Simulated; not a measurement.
## Bands by layer and vacuum level of the (100) face of CsCl-type CaIn (slab Ca4In3)

Aim: the bands that angle-resolved photoemission would see on the (100) face of CsCl-type CaIn (slab Ca4In3), and the vacuum level. Spin–orbit coupling is left out of the bands unless a step names it.

Main program and level: unnamed code; DFT, LDA, plane-wave PAW, default files, scalar-relativistic.

This is a report of a sequence of runs, with most program output left out.

## (1) Set-up

Symmetry: Pm-3m, No. 221, cubic system. The conventional cell has a = 3.843 Å, b = 3.843 Å, c = 3.843 Å, α = 90.00°, β = 90.00°, γ = 90.00°. Nearest to In lie 8 Ca at 3.33 Å. Nearest to Ca lie 8 In at 3.33 Å. Farther neighbours are not listed.

As a file:

```cif
data_structure
_symmetry_space_group_name_H-M 'P 1'
_symmetry_Int_Tables_number 1
_cell_length_a 3.8434
_cell_length_b 3.8434
_cell_length_c 3.8434
_cell_angle_alpha 90.000
_cell_angle_beta 90.000
_cell_angle_gamma 90.000
_cell_volume 56.77
loop_
_atom_site_label
_atom_site_type_symbol
_atom_site_fract_x
_atom_site_fract_y
_atom_site_fract_z
_atom_site_occupancy
In1 In 0.50000 0.50000 0.50000 1
Ca2 Ca 0.00000 0.00000 0.00000 1
```

## (2) The crystal that the slab is cut from

The crystal itself, as given and without relaxation, is the reference for what the surface changes.

File input.yaml:

```yaml
crystal:
  lattice:
    - [3.84336532, 0.0, 0.0]
    - [0.0, 3.84336532, 0.0]
    - [0.0, 0.0, 3.84336532]
  atoms:
    - { symbol: In, position: [0.5, 0.5, 0.5] }
    - { symbol: Ca, position: [0.0, 0.0, 0.0] }
kpoints:
  mp_grid: { grid: [10, 10, 10] }
scf:
  occupations: { method: fermi_dirac, width: 0.05 }
  n_extra_bands: 12
hamiltonian:
  xc: lda
  pseudopotentials: { kind: paw }
output:
  forces: true
  stress: true
  efg: { contact_densities: true }
  dos:
    projected: true
    de: 0.05
    e_range: [-30, 12]
    nscf_kmesh: { grid: [14, 14, 14] }
```

Started as:

```console
$ dft run input.yaml --threads 2 --pin off --max-ram 6144MiB --backend cpu --events-out ev --progress --plain --runs-dir out
```

Elapsed: 6.5 s, on 2 threads of Arm Neoverse V1, shared host; peak memory 0.39 GiB.

This step gave:

```
free energy                                    : -7230.8595 eV
energy at zero smearing                        : -7230.8564 eV
smearing term TS                               : 0.006242 eV
Fermi energy                                   : 8.227 eV
symmetry operations                            : 48
pressure                                       : -3.099 GPa
zero of energy                                 : Fermi level
share of occupied states in no projected shell : 0.0132 of the occupied states in the window
DOS at the Fermi level                         : 1.034 states/eV/cell
```

The DOS has structure finer than the step of the table below, so its rows give means over 1 eV, whole bins alone (the curve runs from -23.7 to 10.8 eV). Peaks (eV: height): total -22.2: 42.2, -14.2: 82.1; In 5p -22.2: 0.470, -1.3: 1.68, 1.8: 1.37, 6.6: 0.869; In 5s -5.5: 0.809, 4.5: 0.135; Ca 3d* 1.8: 2.94, 3.2: 3.46, 4.8: 4.30, 6.6: 3.06; Ca 4s 1.5: 0.309, 4.6: 0.136, 5.5: 0.425, 6.6: 0.735.

* holds the states left over by the projection beside any projected weight of its own. The DOS by E, zero at the Fermi level; means over each step; 7 of 8 lines; values in states/eV/cell:

| E (eV) | total | In 5p | In 5s | Ca 3d* | Ca 4s | Ca 4p | In 4d |
| --- | --- | --- | --- | --- | --- | --- | --- |
| -23 | 0 | 0 | 0 | 0 | 0 | 0 | 0 |
| -22 | 6.00 | 0.0508 | 0.00683 | 0 | 0.00458 | 0 | 0.00238 |
| -21 | 0 | 0 | 0 | 0 | 0 | 0 | 0 |
| -20 | 0 | 0 | 0 | 0 | 0 | 0 | 0 |
| -19 | 0 | 0 | 0 | 0 | 0 | 0 | 0 |
| -18 | 0 | 0 | 0 | 0 | 0 | 0 | 0 |
| -17 | 0 | 0 | 0 | 0 | 0 | 0 | 0 |
| -16 | 0 | 0 | 0 | 0 | 0 | 0 | 0 |
| -15 | 0 | 0 | 0 | 0 | 0 | 0 | 0 |
| -14 | 10.0 | 0.00515 | 0.00132 | 0 | 0.00583 | 0.00268 | 9.98 |
| -13 | 0 | 0 | 0 | 0 | 0 | 0 | 0 |
| -12 | 0 | 0 | 0 | 0 | 0 | 0 | 0 |
| -11 | 0 | 0 | 0 | 0 | 0 | 0 | 0 |
| -10 | 0 | 0 | 0 | 0 | 0 | 0 | 0 |
| -9 | 0 | 0 | 0 | 0 | 0 | 0 | 0 |
| -8 | 0 | 0 | 0 | 0 | 0 | 0 | 0 |
| -7 | 0.210 | 0.0176 | 0.106 | 3.3e-4 | 0.0850 | 0.00126 | 0 |
| -6 | 0.624 | 0.0875 | 0.409 | 0.00419 | 0.116 | 0.00715 | 6.5e-4 |
| -5 | 0.900 | 0.139 | 0.699 | 0.0188 | 0.0327 | 0.00884 | 0.00123 |
| -4 | 0.237 | 0.0480 | 0.180 | 0.00690 | 0.00110 | 0.00103 | 1.6e-4 |
| -3 | 0.217 | 0.142 | 0.0319 | 0.00593 | 0.0354 | 0.00103 | 2.6e-4 |
| -2 | 0.780 | 0.589 | 0.0550 | 0.0338 | 0.0919 | 0.00892 | 0.00165 |
| -1 | 1.49 | 1.22 | 0.0843 | 0.127 | 0.0471 | 0.0162 | 0.00210 |
| 0 | 1.01 | 0.736 | 0.0663 | 0.185 | 0.0117 | 0.00679 | 0.00153 |
| 1 | 1.26 | 0.579 | 0.0949 | 0.448 | 0.136 | 0.00368 | 0.00169 |
| 2 | 2.88 | 0.838 | 0.0673 | 1.79 | 0.181 | 0.00317 | 0.00135 |
| 3 | 2.17 | 0.170 | 0.0120 | 1.90 | 0.0881 | 0.00112 | 0.00104 |
| 4 | 1.82 | 0.0898 | 0.0521 | 1.64 | 0.0402 | 4.9e-4 | 3.2e-4 |
| 5 | 2.57 | 0.175 | 0.0628 | 2.21 | 0.117 | 0.00154 | 5.6e-4 |
| 6 | 1.88 | 0.396 | 0.00957 | 1.19 | 0.279 | 8.8e-4 | 9.4e-4 |
| 7 | 1.76 | 0.308 | 0.0151 | 1.13 | 0.313 | 2.8e-4 | 5.0e-4 |
| 8 | 1.67 | 0.112 | 0.0236 | 1.37 | 0.167 | 3.1e-4 | 2.6e-4 |
| 9 | 2.01 | 0.0779 | 0.00777 | 1.84 | 0.0794 | 1.6e-4 | 1.7e-4 |
| 10 | 1.17 | 0.0497 | 0.00292 | 1.06 | 0.0496 | 7.8e-5 | 8.8e-5 |

Maxima picked by a test of local sharpness, so broad peaks and shoulders can be missing; peaks within 0.45 eV of a curve's cut are left out. Valence peaks, by row:

| photon energy (eV) | binding energy (eV) | height (% of the maximum within 13 eV) | main shell | its share (%) |
| --- | --- | --- | --- | --- |
| 21.2 | 4.9 | 12.29 | Ca 3d* | 47.69 |
| 21.2 | 1.25 | 100 | In 5p | 61.41 |
| 21.2 | 0.4 | 77.97 | Ca 3d* | 53.12 |
| 150 | 22.15 | 17706 | Ca 3p | 99.95 |
| 150 | 14.15 | 4129 | In 4d | 99.93 |
| 150 | 5.4 | 87.03 | In 5s | 84.45 |
| 150 | 1.25 | 100 | Ca 3d* | 53.05 |
| 150 | 0.4 | 86.08 | Ca 3d* | 67.47 |
| 400 | 22.15 | 15067 | Ca 3p | 99.86 |
| 400 | 14.15 | 36668 | In 4d | 99.99 |
| 400 | 5.4 | 100 | In 5s | 85.42 |
| 400 | 1.3 | 95.68 | In 5p | 69.82 |
| 400 | 0.45 | 63.5 | In 5p | 63.51 |
| 1487 | 22.15 | 4816 | Ca 3p | 99.62 |
| 1487 | 14.15 | 22011 | In 4d | 99.99 |
| 1487 | 5.4 | 100 | In 5s | 87.67 |
| 1487 | 1.3 | 94.73 | In 5p | 82.56 |
| 9252 | 22.15 | 433.6 | Ca 3p | 98.09 |
| 9252 | 14.15 | 1937 | In 4d | 99.92 |
| 9252 | 5.4 | 100 | In 5s | 94.6 |
| 9252 | 1.3 | 52.26 | In 5p | 74.6 |

The spectra weight each projected shell by its atomic cross section (Dirac–Hartree–Slater) and angular factor, for unpolarised light with the analyser at 90° from the beam. Broadening, on top of any smearing of the DOS itself: a Gaussian of 0.2 eV and a Lorentzian of 0.05 eV plus 0 times the binding energy (full widths), Fermi edge at 20 K. Curves are cut 10 eV under the photon energy, above any shell that the free atom's threshold puts out of reach, or at the lower edge of the window: 11.2 eV at 21.2 eV, 23.7 eV at 150 eV, 23.7 eV at 400 eV, 23.7 eV at 1486.7 eV and 23.7 eV at 9251.7 eV. Dipole terms alone, which is rough above 3 keV; no background, satellites or final-state effects.

Share of each shell in the spectrum's area (%), by photon energy:

| shell | 21.2 eV | 150 eV | 400 eV | 1486.7 eV | 9251.7 eV |
| --- | --- | --- | --- | --- | --- |
| In 5s | 0.5 | 2.3 | 1.2 | 2.3 | 20.8 |
| In 5p | 57.1 | 0.9 | 0.8 | 1.8 | 7.4 |
| In 4d | 0.0 | 17.8 | 69.1 | 78.5 | 58.1 |
| Ca 4s | 2.1 | 0.4 | 0.2 | 0.2 | 0.9 |
| Ca 3p | 0.0 | 77.0 | 28.6 | 17.2 | 12.9 |
| Ca 3d* | 40.2 | 1.6 | 0.1 | 0.0 | 0.0 |

At this lattice the functional leaves a pressure of -3.1 GPa, which narrows the bands against the functional's own equilibrium. At the Fermi level the DOS is 1.03 states/eV a cell.

## (3) Relaxing the atoms

System of this step: Ca4In3. The cell holds 7 atoms: 4 Ca and 3 In. Its edges and angles: a = 3.843 Å, b = 3.843 Å, c = 24.530 Å, α = 90.0°, β = 90.0°, γ = 90.0°. It derives from CaIn. How the cell was made: not stoichiometric; both faces alike. Regions: L1, 1 atom (1 Ca); L2, 1 atom (1 In); L3, 1 atom (1 Ca); mid, 1 atom (1 In); rest, 3 atoms (2 Ca and 1 In). Vacuum lies along c.

The cut or typed positions aren't at rest, and spectra shift with geometry, so the relaxation comes first. 3 atoms are held to stand for the bulk.

File input.yaml:

```yaml
crystal:
  lattice:
    - [3.84336532, 0.0, 0.0]
    - [0.0, 3.84336532, 0.0]
    - [0.0, 0.0, 24.53009596]
  atoms:
    - { symbol: Ca, position: [1.0, 1.0, 0.735019381] }
    - { symbol: In, position: [0.5, 0.5, 0.656679588] }
    - { symbol: Ca, position: [1.0, 1.0, 0.578339794] }
    - { symbol: In, position: [0.5, 0.5, 0.5] }
    - { symbol: Ca, position: [1.0, 1.0, 0.421660206] }
    - { symbol: In, position: [0.5, 0.5, 0.343320412] }
    - { symbol: Ca, position: [1.0, 1.0, 0.264980619] }
kpoints:
  mp_grid: { grid: [8, 8, 1] }
scf:
  occupations: { method: fermi_dirac, width: 0.05 }
  n_extra_bands: 8
hamiltonian:
  xc: lda
  pseudopotentials: { kind: paw }
output:
  forces: true
  write_potential: true
  volumetric_format: []
relax:
  f_tol: 0.03
  max_steps: 45
  constraints: [{ sites: [2, 3, 4] }]
```

The job ended after 30 s (2 threads; peak memory 0.63 GiB; 60 s of CPU time).

The steps of the relaxation:

| step | energy less that of the first step (eV) | largest force component (eV/Å) |
| --- | --- | --- |
| 1 | 0.0000 | 0.5550 |
| 2 | -0.1513 | 0.2389 |
| 3 | -0.1791 | 0.0644 |
| 4 | -0.1808 | 0.0043 |

Forces are held to the 16 operations that the run works with; a distortion that breaks them can't arise in this run.

The atoms that moved most (Å):

| atom | dx | dy | dz | length |
| --- | --- | --- | --- | --- |
| Ca7 | 0.000 | 0.000 | 0.328 | 0.328 |
| Ca1 | 0.000 | 0.000 | -0.328 | 0.328 |
| In6 | 0.000 | 0.000 | 0.053 | 0.053 |
| In2 | 0.000 | 0.000 | -0.053 | 0.053 |

Numbers from this step:

| Property | Result |
| --- | --- |
| free energy | -23464.4196 eV |
| energy at zero smearing | -23464.4000 eV |
| smearing term TS | 0.03931 eV |
| Fermi energy | 3.301 eV |
| symmetry operations | 16 |
| work function, upper face | 2.871 eV |
| work function, lower face | 2.871 eV |

The relaxation ends 26 meV an atom lower, with a largest force component of 0.0043 eV/Å on the free atoms.

[end of part 1 of 3]

[Logs are printed without paths, hosts, clocks, repeated set-up lines and the standing remarks that a program may print on its own settings, such as how far it seeks lower states.]

[Hosts, paths, dates, database ids (printed as entryN), source tags and the programs' standing remarks are cut or masked in the printed files.]

[Maps of the electrostatic potential energy from the program leave out the sawtooth potential of an applied field or a dipole correction, so their vacuum need not be flat; work functions include it.]
